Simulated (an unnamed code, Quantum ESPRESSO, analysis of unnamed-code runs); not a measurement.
**SnO2 (P4_2/mnm): cell and dielectric tensors by ph.x**

Aim: the relaxed cell of SnO2 (P4_2/mnm) and its electronic and static dielectric tensors, which screen a charged defect from its periodic copies.

Main program and level: Quantum ESPRESSO 7.5; Quantum ESPRESSO plane-wave DFT, PBEsol, GBRV 1.5 PBEsol potentials.

## 1. The structure

Symmetry: P4_2/mnm, No. 136, tetragonal system. The conventional cell has a = 4.765 Å, b = 4.765 Å, c = 3.207 Å, α = 90.00°, β = 90.00°, γ = 90.00°. Sn has 6 O at 2.06 to 2.07 Å nearest. Nearest to O lie 3 Sn at 2.06 to 2.07 Å. Farther neighbours and most contacts between anions are not listed.

## 2. Relaxing cell and atoms

Linear response needs a structure at rest, so cell and atoms are relaxed first, and a last SCF run takes the basis of the final cell.

The input, pw.in:

```
&CONTROL
  calculation = 'vc-relax'
  prefix = 'pwscf'
  outdir = './tmp'
  pseudo_dir = './pseudo'
  tprnfor = .true.
  tstress = .true.
  disk_io = 'low'
  nstep = 70
  forc_conv_thr = 0.00019
  etot_conv_thr = 0.0001
/
&SYSTEM
  ibrav = 0
  nat = 6
  ntyp = 2
  ecutwfc = 40
  ecutrho = 324
  nbnd = 30
  occupations = 'fixed'
/
&ELECTRONS
  conv_thr = 6d-09
  electron_maxstep = 100
  mixing_beta = 0.5
/
&IONS
  ion_dynamics = 'bfgs'
/
&CELL
  press_conv_thr = 0.3
/
ATOMIC_SPECIES
Sn   118.7100 sn_pbesol_v1.4.uspp.F.UPF
O     15.9990 o_pbesol_v1.2.uspp.F.UPF
CELL_PARAMETERS angstrom
   4.7648180000    0.0000000000    0.0000000000
   0.0000000000    4.7648180000    0.0000000000
   0.0000000000    0.0000000000    3.2074998000
ATOMIC_POSITIONS crystal
Sn     0.5000000000    0.5000000000    0.5000000000
Sn     0.0000000000    0.0000000000    0.0000000000
O      0.1940277000    0.8059723000    0.5000000000
O      0.8059723000    0.1940277000    0.5000000000
O      0.3059723000    0.3059723000    0.0000000000
O      0.6940277000    0.6940277000    0.0000000000
K_POINTS automatic
6 6 8 0 0 0
```

Run with:

```console
$ OMP_NUM_THREADS=1 mpirun -n 8 pw.x -nk 8 -in pw.in > pw.out
```

The log of the run:

```text
[shortened: banners, details of potentials and solvers, and blank lines are left out]
     Message from routine setup:
     using ibrav=0 with symmetry is DISCOURAGED, use correct ibrav instead
     K-points division:     npool     =       8
     G-vector sticks info
     bravais-lattice index     =            0
     lattice parameter (alat)  =       9.0042  a.u.
     unit-cell volume          =     491.4234 (a.u.)^3
     number of atoms/cell      =            6
     number of atomic types    =            2
     number of electrons       =        52.00
     number of Kohn-Sham states=           30
     kinetic-energy cutoff     =      40.0000  Ry
     charge density cutoff     =     324.0000  Ry
     scf convergence threshold =      6.0E-09
     mixing beta               =       0.5000
     number of iterations used =            8  plain     mixing
     energy convergence thresh.=      1.0E-04
     force convergence thresh. =      1.9E-04
     press convergence thresh. =      3.0E-01
     Exchange-correlation= SLA  PW   PSX  PSC
                           (   1   4  10   8   0   0   0)
     nstep                     =           70
     crystal axes: (cart. coord. in units of alat)
               a(1) = (   1.000000   0.000000   0.000000 )
               a(2) = (   0.000000   1.000000   0.000000 )
               a(3) = (   0.000000   0.000000   0.673163 )
     PseudoPot. # 1 for Sn read from file:
     sn_pbesol_v1.4.uspp.F.UPF
     Pseudo is Ultrasoft + core correction, Zval = 14.0
[...]
PseudoPot. # 2 for O  read from file:
     o_pbesol_v1.2.uspp.F.UPF
     Pseudo is Ultrasoft + core correction, Zval =  6.0
[...]
atomic species   valence    mass     pseudopotential
     Sn               14.00   118.71000     Sn( 1.00)
     O                 6.00    15.99900     O ( 1.00)
     16 Sym. Ops., with inversion, found ( 8 have fractional translation)
     site n.     atom                  positions (alat units)
         1        Sn     tau(   1) = (   0.5000000   0.5000000   0.3365816  )
         2        Sn     tau(   2) = (   0.0000000   0.0000000   0.0000000  )
[...]
number of k points=    50
                       cart. coord. in units 2pi/alat
        k(    1) = (   0.0000000   0.0000000   0.0000000), wk =   0.0069444
        k(    2) = (   0.0000000   0.0000000   0.1856905), wk =   0.0138889
[...]
Dense  grid:    48463 G-vectors     FFT dimensions: (  54,  54,  36)
     Smooth grid:    16841 G-vectors     FFT dimensions: (  40,  40,  30)
     starting charge      49.9999, renormalised to      52.0000
     Self-consistent Calculation
     iteration #  1     ecut=    40.00 Ry     beta= 0.50
     total energy              =    -446.42444428 Ry
     estimated scf accuracy    <       1.58940707 Ry
     iteration #  2     ecut=    40.00 Ry     beta= 0.50
[...]
total energy              =    -446.90190832 Ry
     estimated scf accuracy    <          8.7E-09 Ry
     iteration # 10     ecut=    40.00 Ry     beta= 0.50
[...]
k = 0.0000 0.0000 0.0000 (  2081 PWs)   bands (ev):
   -11.8813 -11.1410 -10.8963 -10.8713 -10.8713 -10.7967 -10.7510 -10.6664
   -10.6355 -10.6355  -9.6305  -7.7812  -7.7812  -6.0338   0.9780   5.0850
[...]
k = 0.0000 0.0000 0.1857 (  2068 PWs)   bands (ev):
   -11.8104 -11.0585 -11.0092 -11.0092 -10.8688 -10.8089 -10.7450 -10.6669
   -10.6553 -10.6553  -9.5440  -7.5492  -7.5492  -6.1484   0.9682   5.0795
[...]
[... the bands of further k-points are left out ...]
     highest occupied, lowest unoccupied level (ev):     9.1727   10.1305
!    total energy              =    -446.90190833 Ry
     estimated scf accuracy    <          2.0E-09 Ry
[...]
convergence has been achieved in  10 iterations
     Forces acting on atoms (cartesian axes, Ry/au):
     atom    1 type  1   force =     0.00000000    0.00000000    0.00000000
     atom    2 type  1   force =     0.00000000    0.00000000    0.00000000
[...]
Total force =     0.002345     Total SCF correction =     0.000009
          total   stress  (Ry/bohr**3)                   (kbar)     P=       10.65
   0.00006526   0.00000000   0.00000000            9.60        0.00        0.00
   0.00000000   0.00006526   0.00000000            0.00        9.60        0.00
[...]
number of scf cycles    =   1
     number of bfgs steps    =   0
     enthalpy           new  =    -446.9019083261 Ry
     new trust radius        =       0.0095977339 bohr
[...]
new unit-cell volume =    494.09545 a.u.^3 (    73.21739 Ang^3 )
[...]
CELL_PARAMETERS (angstrom)
   4.772591270   0.000000000   0.000000000
   0.000000000   4.772591270   0.000000000
[...]
ATOMIC_POSITIONS (crystal)
Sn               0.5000000000        0.5000000000        0.5000000000
Sn               0.0000000000        0.0000000000        0.0000000000
[...]
Self-consistent Calculation
[...]
k = 0.0000 0.0000 0.0000 (  2081 PWs)   bands (ev):
[...]
k = 0.0000 0.0000 0.1853 (  2068 PWs)   bands (ev):
[...]
[... the bands of further k-points are left out ...]
     highest occupied, lowest unoccupied level (ev):     9.0958    9.9985
!    total energy              =    -446.90200461 Ry
[...]
convergence has been achieved in   6 iterations
     Forces acting on atoms (cartesian axes, Ry/au):
[...]
Total force =     0.001488     Total SCF correction =     0.000004
          total   stress  (Ry/bohr**3)                   (kbar)     P=       -0.10
[...]
number of scf cycles    =   3
     number of bfgs steps    =   2
     enthalpy           old  =    -446.9019980204 Ry
     enthalpy           new  =    -446.9020046129 Ry
     CASE: enthalpy          _new < enthalpy          _old
     new trust radius        =       0.0016441627 bohr
[...]
new unit-cell volume =    494.00055 a.u.^3 (    73.20333 Ang^3 )
[...]
CELL_PARAMETERS (angstrom)
[...]
ATOMIC_POSITIONS (crystal)
[...]
Self-consistent Calculation
[...]
c_bands:  1 eigenvalues not converged
[...]
End of self-consistent calculation
          k = 0.0000 0.0000 0.0000 (  2097 PWs)   bands (ev):
   -11.9481 -11.2226 -10.9825 -10.9584 -10.9584 -10.8817 -10.8406 -10.7581
   -10.7258 -10.7258  -9.6776  -7.8392  -7.8392  -6.1314   0.9307   5.0329
[...]
k = 0.0000 0.0000 0.1853 (  2072 PWs)   bands (ev):
   -11.8778 -11.1415 -11.0933 -11.0933 -10.9555 -10.8936 -10.8348 -10.7586
   -10.7451 -10.7451  -9.5918  -7.6110  -7.6110  -6.2446   0.9200   5.0114
[...]
[... the bands of further k-points are left out ...]
     highest occupied, lowest unoccupied level (ev):     9.0940    9.9988
!    total energy              =    -446.90202622 Ry
[...]
The total energy is the sum of the following terms:
     one-electron contribution =    -134.39701171 Ry
     hartree contribution      =     107.17416802 Ry
     xc contribution           =    -114.47245888 Ry
     ewald contribution        =    -305.20672365 Ry
     convergence has been achieved in  12 iterations
     Forces acting on atoms (cartesian axes, Ry/au):
     atom    1 type  1   force =     0.00000000    0.00000000   -0.00000000
     atom    2 type  1   force =     0.00000000    0.00000000    0.00000000
[...]
Total force =     0.000017     Total SCF correction =     0.000002
          total   stress  (Ry/bohr**3)                   (kbar)     P=       -0.13
  -0.00000141   0.00000000   0.00000000           -0.21        0.00        0.00
   0.00000000  -0.00000141   0.00000000            0.00       -0.21        0.00
[...]
JOB DONE.
```

Wall time 44 s (8 MPI ranks of Arm Neoverse V2, shared host); peak memory 0.76 GiB.

The volume goes from 72.82 to 73.20 Å³, a change of 0.5 %.

## 3. Response to a field and to displacements

After an SCF run on the relaxed cell, ph.x solves the response to a uniform field (electronic tensor, Born charges) and to each displacement at the zone centre; dynmat.x imposes the sum rule and adds the polar modes' share, which gives the static tensor.

The input, pw.in:

```
&CONTROL
  calculation = 'scf'
  prefix = 'pwscf'
  outdir = './tmp'
  pseudo_dir = './pseudo'
  tprnfor = .true.
  disk_io = 'low'
/
&SYSTEM
  ibrav = 0
  nat = 6
  ntyp = 2
  ecutwfc = 40
  ecutrho = 324
  nbnd = 30
  occupations = 'fixed'
/
&ELECTRONS
  conv_thr = 6d-09
  electron_maxstep = 100
  mixing_beta = 0.5
/
ATOMIC_SPECIES
Sn   118.7100 sn_pbesol_v1.4.uspp.F.UPF
O     15.9990 o_pbesol_v1.2.uspp.F.UPF
CELL_PARAMETERS angstrom
   4.7725548093    0.0000000000    0.0000000000
   0.0000000000    4.7725548093    0.0000000000
   0.0000000000    0.0000000000    3.2138750022
ATOMIC_POSITIONS crystal
Sn     0.5000000000    0.5000000000    0.5000000000
Sn     0.0000000000    0.0000000000    0.0000000000
O      0.1936981635    0.8063018365    0.5000000000
O      0.8063018365    0.1936981635    0.5000000000
O      0.3063018365    0.3063018365    0.0000000000
O      0.6936981635    0.6936981635    0.0000000000
K_POINTS automatic
6 6 8 0 0 0
```

The input, ph.in:

```
dielectric tensors
&INPUTPH
  prefix = 'pwscf'
  outdir = './tmp'
  tr2_ph = 1d-15
  epsil = .true.
  trans = .true.
  fildyn = 'dyn'
  alpha_mix(1) = 0.5
/
0.0 0.0 0.0
```

The input, dynmat.in:

```
&INPUT
  fildyn = 'dyn'
  asr = 'crystal'
  lperm = .true.
/
```

Run with:

```console
$ OMP_NUM_THREADS=1 mpirun -n 8 pw.x -nk 8 -in pw.in > pw.out
$ OMP_NUM_THREADS=1 mpirun -n 8 ph.x -nk 8 -in ph.in > ph.out
$ OMP_NUM_THREADS=1 dynmat.x -in dynmat.in > dynmat.out
```

The log of the run:

```text
[shortened: banners, details of potentials and solvers, and blank lines are left out]
[banner, memory and clock lines left out]
     ./tmp/pwscf.save/
     IMPORTANT: XC functional enforced from input :
     Exchange-correlation= PBESOL
                           (   1   4  10   8   0   0   0)
     Any further DFT definition will be discarded
     Please, verify this is what you really want
     G-vector sticks info
     Number and degeneracy of irreps per q-point
       N         xq(1)         xq(2)         xq(3)   N irreps
       1   0.000000000   0.000000000   0.000000000      13
        1   1   1   1   2   1   1   1   1   2   2   2   2
     Calculation of q =    0.0000000   0.0000000   0.0000000
     dielectric tensors
     bravais-lattice index     =            0
     lattice parameter (alat)  =       9.0188  a.u.
     unit-cell volume          =     494.0005 (a.u.)^3
     number of atoms/cell      =            6
     number of atomic types    =            2
     kinetic-energy cut-off    =      40.0000  Ry
     charge density cut-off    =     324.0000  Ry
     convergence threshold     =      1.0E-15
     beta                      =       0.5000
     number of iterations used =            4
     Exchange-correlation= PBESOL
                           (   1   4  10   8   0   0   0)
     crystal axes: (cart. coord. in units of alat)
               a(1) = (  1.0000  0.0000  0.0000 )
               a(2) = (  0.0000  1.0000  0.0000 )
               a(3) = (  0.0000  0.0000  0.6734 )
     Atoms inside the unit cell:
     site n.  atom      mass           positions (alat units)
        1  Sn    118.7100   tau(    1) = (    0.50000    0.50000    0.33670  )
        2  Sn    118.7100   tau(    2) = (    0.00000    0.00000    0.00000  )
        3  O      15.9990   tau(    3) = (    0.19370    0.80630    0.33670  )
        4  O      15.9990   tau(    4) = (    0.80630    0.19370    0.33670  )
        5  O      15.9990   tau(    5) = (    0.30630    0.30630    0.00000  )
        6  O      15.9990   tau(    6) = (    0.69370    0.69370    0.00000  )
     Computing dynamical matrix for
                    q = (   0.0000000   0.0000000   0.0000000 )
     17 Sym.Ops. (with q -> -q+G )
     G cutoff =  667.5516  (  48743 G-vectors)     FFT grid: ( 54, 54, 36)
     G cutoff =  329.6551  (  16953 G-vectors)  smooth grid: ( 40, 40, 30)
     number of k points=    50
                       cart. coord. in units 2pi/alat
        k(    1) = (   0.0000000   0.0000000   0.0000000), wk =   0.0069444
[... left out ...]
     PseudoPot. # 1 for Sn read from file:
     sn_pbesol_v1.4.uspp.F.UPF
     Pseudo is Ultrasoft + core correction, Zval = 14.0
[...]
PseudoPot. # 2 for O  read from file:
     o_pbesol_v1.2.uspp.F.UPF
     Pseudo is Ultrasoft + core correction, Zval =  6.0
[...]
Mode symmetry, D_4h(4/mmm) point group:
     Electric field:
     Dielectric constant
     Born effective charges as d Force / d E
     Atomic displacements:
     There are   13 irreducible representations
     Representation     1      1 modes -  To be done
     Representation     2      1 modes -  To be done
     Representation     3      1 modes -  To be done
[... left out ...]
      E*z (        0.00000        0.00000        4.49880 )
           atom    2  Sn    Mean Z*:        4.23586
      E*x (        4.10439        0.48160        0.00000 )
      E*y (        0.48160        4.10439        0.00000 )
      E*z (        0.00000        0.00000        4.49880 )
           atom    3  O     Mean Z*:       -2.11793
      E*x (       -2.05219        0.73935       -0.00000 )
      E*y (        0.73935       -2.05219        0.00000 )
      E*z (       -0.00000        0.00000       -2.24940 )
           atom    4  O     Mean Z*:       -2.11793
      E*x (       -2.05219        0.73935        0.00000 )
      E*y (        0.73935       -2.05219       -0.00000 )
      E*z (        0.00000        0.00000       -2.24940 )
           atom    5  O     Mean Z*:       -2.11793
      E*x (       -2.05219       -0.73935        0.00000 )
      E*y (       -0.73935       -2.05219        0.00000 )
      E*z (        0.00000        0.00000       -2.24940 )
           atom    6  O     Mean Z*:       -2.11793
      E*x (       -2.05219       -0.73935        0.00000 )
      E*y (       -0.73935       -2.05219       -0.00000 )
      E*z (        0.00000        0.00000       -2.24940 )
     Representation #   1 mode #   1
     Self-consistent Calculation
[... left out ...]
     Self-consistent Calculation
[... left out ...]
     Self-consistent Calculation
[... left out ...]
     Self-consistent Calculation
[... left out ...]
          Dielectric constant in cartesian axis
          (       4.577477554       0.000000000       0.000000000 )
          (       0.000000000       4.577477554       0.000000000 )
          (       0.000000000       0.000000000       4.835541934 )
[... left out ...]
     freq (    1) =       0.263854 [THz] =       8.801236 [cm-1]
     freq (    2) =       0.263854 [THz] =       8.801236 [cm-1]
     freq (    3) =       0.277557 [THz] =       9.258318 [cm-1]
     freq (    4) =       3.055056 [THz] =     101.905703 [cm-1]
     freq (    5) =       4.310566 [THz] =     143.785014 [cm-1]
     freq (    6) =       6.570472 [THz] =     219.167358 [cm-1]
     freq (    7) =       6.570472 [THz] =     219.167358 [cm-1]
     freq (    8) =       8.151391 [THz] =     271.901127 [cm-1]
     freq (    9) =       8.151391 [THz] =     271.901127 [cm-1]
     freq (   10) =      10.227586 [THz] =     341.155531 [cm-1]
     freq (   11) =      13.506704 [THz] =     450.535157 [cm-1]
     freq (   12) =      13.656771 [THz] =     455.540832 [cm-1]
     freq (   13) =      13.656771 [THz] =     455.540832 [cm-1]
     freq (   14) =      16.439405 [THz] =     548.359511 [cm-1]
     freq (   15) =      17.352796 [THz] =     578.826965 [cm-1]
     freq (   16) =      17.352796 [THz] =     578.826965 [cm-1]
     freq (   17) =      18.261653 [THz] =     609.143182 [cm-1]
     freq (   18) =      21.997579 [THz] =     733.760252 [cm-1]
[... left out ...]
     freq (   1-   2) =          8.8  [cm-1]   --> E_u  X_5' M_5'  I
     freq (   3-   3) =          9.3  [cm-1]   --> A_2u X_4' M_4'  I
     freq (   4-   4) =        101.9  [cm-1]   --> B_1g X_2  M_2   R
     freq (   5-   5) =        143.8  [cm-1]   --> B_1u X_2' M_2'
     freq (   6-   7) =        219.2  [cm-1]   --> E_u  X_5' M_5'  I
     freq (   8-   9) =        271.9  [cm-1]   --> E_u  X_5' M_5'  I
     freq (  10-  10) =        341.2  [cm-1]   --> A_2g X_4  M_4
     freq (  11-  11) =        450.5  [cm-1]   --> A_2u X_4' M_4'  I
     freq (  12-  13) =        455.5  [cm-1]   --> E_g  X_5  M_5   R
     freq (  14-  14) =        548.4  [cm-1]   --> B_1u X_2' M_2'
     freq (  15-  16) =        578.8  [cm-1]   --> E_u  X_5' M_5'  I
     freq (  17-  17) =        609.1  [cm-1]   --> A_1g X_1  M_1   R
     freq (  18-  18) =        733.8  [cm-1]   --> B_2g X_3  M_3   R
```

Run time: 12 min. Hardware: 8 MPI ranks; peak memory 1 GiB.

dynmat.x ends with

```
# mode   [cm-1]    [THz]      IR
    1     -0.00   -0.0000    0.0000
    2     -0.00   -0.0000    0.0000
    3      0.00    0.0000    0.0000
    4    101.91    3.0551    0.0000
    5    143.79    4.3106    0.0000
    6    219.69    6.5862    9.8406
    7    219.69    6.5862    9.8406
    8    271.96    8.1530    2.3248
    9    271.96    8.1530    2.3248
   10    341.16   10.2276    0.0000
   11    450.91   13.5180   37.0525
   12    455.54   13.6568    0.0000
   13    455.54   13.6568    0.0000
   14    548.36   16.4394    0.0000
   15    578.98   17.3575   21.9183
   16    578.98   17.3575   21.9183
   17    609.14   18.2617    0.0000
   18    733.76   21.9976    0.0000

Electronic dielectric permittivity tensor (relative, adimensional)
         4.577478    0.000000    0.000000
         0.000000    4.577478    0.000000
         0.000000    0.000000    4.835542

 ... with zone-center polar mode contributions
        13.338793   -0.000000   -0.000000
        -0.000000   13.338793   -0.000000
        -0.000000   -0.000000   10.145088
```

Electronic dielectric tensor:

```
4.58 0.00 0.00
0.00 4.58 0.00
0.00 0.00 4.84
```

Static dielectric tensor:

```
13.34  0.00  0.00
 0.00 13.34  0.00
 0.00  0.00 10.15
```

Optical modes at the zone centre without the long-range field (cm⁻¹): 102, 144, 220, 220, 272, 272, 341, 451, 456, 456, 548, 579, 579, 609, 734.

## 4. What came out

- electronic dielectric constant, mean: 4.66
- static dielectric constant, mean: 12.27
- lowest optical mode: 102 cm⁻¹
- highest optical mode without the long-range field: 734 cm⁻¹

What this shows: The electrons alone screen by 4.66 on average and the ions raise this to 12.27, so the ions give 62 % of the static constant. The static tensor is anisotropic, from 10.15 to 13.34. All optical modes are real, so the cell is stable against zone-centre distortions; other wavevectors weren't tested. A semilocal functional tends to give too large an electronic constant, the mesh wasn't converged for it, and all is harmonic and at 0 K.

[Logs are printed without paths, hosts, clocks, repeated set-up lines and the standing remarks that a program may print on its own settings, such as how far it seeks lower states.]

[Hosts, paths, dates, database ids (printed as entryN), source tags and the programs' standing remarks are cut or masked in the printed files.]
